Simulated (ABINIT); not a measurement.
Planning a run of ABINIT 10.8.3 on K2S (Fm-3m). The input:

```
acell 3*1.0 Angstrom
rprim 
  -0.000000000000 3.695500000000 3.695500000000
  3.695500000000 -0.000000000000 3.695500000000
  3.695500000000 3.695500000000 -0.000000000000
ntypat 2
znucl 19 16
natom 3
typat 1 1 2
xred 
  0.250000000000 0.250000000000 0.250000000000
  0.750000000000 0.750000000000 0.750000000000
  0.000000000000 0.000000000000 0.000000000000
pp_dirpath "pseudos"
pseudos "K.upf, S.upf"
ecut 33
iscf -2
irdden 1
kptopt 0
nkpt 50
kpt 
  0.00000000 0.00000000 0.00000000
  0.06250000 0.00000000 0.06250000
  0.12500000 0.00000000 0.12500000
  0.18750000 0.00000000 0.18750000
  0.25000000 0.00000000 0.25000000
  0.31250000 0.00000000 0.31250000
  0.37500000 0.00000000 0.37500000
  0.43750000 0.00000000 0.43750000
  0.50000000 0.00000000 0.50000000
  0.51562500 0.03125000 0.51562500
  0.53125000 0.06250000 0.53125000
  0.54687500 0.09375000 0.54687500
  0.56250000 0.12500000 0.56250000
  0.57812500 0.15625000 0.57812500
  0.59375000 0.18750000 0.59375000
  0.60937500 0.21875000 0.60937500
  0.62500000 0.25000000 0.62500000
  0.37500000 0.37500000 0.75000000
  0.32812500 0.32812500 0.65625000
  0.28125000 0.28125000 0.56250000
  0.23437500 0.23437500 0.46875000
  0.18750000 0.18750000 0.37500000
  0.14062500 0.14062500 0.28125000
  0.09375000 0.09375000 0.18750000
  0.04687500 0.04687500 0.09375000
  0.00000000 0.00000000 0.00000000
  0.06250000 0.06250000 0.06250000
  0.12500000 0.12500000 0.12500000
  0.18750000 0.18750000 0.18750000
  0.25000000 0.25000000 0.25000000
  0.31250000 0.31250000 0.31250000
  0.37500000 0.37500000 0.37500000
  0.43750000 0.43750000 0.43750000
  0.50000000 0.50000000 0.50000000
  0.50000000 0.46875000 0.53125000
  0.50000000 0.43750000 0.56250000
  0.50000000 0.40625000 0.59375000
  0.50000000 0.37500000 0.62500000
  0.50000000 0.34375000 0.65625000
  0.50000000 0.31250000 0.68750000
  0.50000000 0.28125000 0.71875000
  0.50000000 0.25000000 0.75000000
  0.50000000 0.21875000 0.71875000
  0.50000000 0.18750000 0.68750000
  0.50000000 0.15625000 0.65625000
  0.50000000 0.12500000 0.62500000
  0.50000000 0.09375000 0.59375000
  0.50000000 0.06250000 0.56250000
  0.50000000 0.03125000 0.53125000
  0.50000000 0.00000000 0.50000000
istwfk *1
nband 19
nbdbuf 2
tolwfr 1e-08
nstep 40
prtwf 0
prtvol 0
indata_prefix "in"
outdata_prefix "out"
tmpdata_prefix "tmp"
```

```sh
OMP_NUM_THREADS=1 mpirun -n 4 abinit run.abi > log
```

**Question.** How long will it take on 4 MPI ranks of Arm Neoverse V1, shared host, and how much memory?

It took 60 s; on shared hardware allow 30 s to 2 min. Peak host memory was 0.38 GiB.

[Paths, hosts, dates, memory and timing lines, banners, echoed tables and standing remarks are left out of the program output.]

[Logs are printed without paths, hosts, clocks, repeated set-up lines and the standing remarks that a program may print on its own settings, such as how far it seeks lower states.]

[Runs of the session that timed out or met a known fault of the program may be left out.]

[Hosts, paths, dates, database ids (printed as entryN), source tags and the programs' standing remarks are cut or masked in the printed files.]

[G0W0 gaps are taken among the corrected bands and points alone; a level outside them can change the order at an edge.]

[Where the unnamed code stands beside ABINIT at settings called matched, ABINIT's density can come from a denser mesh and the files from another edition; pairs whose starting gaps differed by over 0.03 eV were left out, so agreement reads better than it is.]
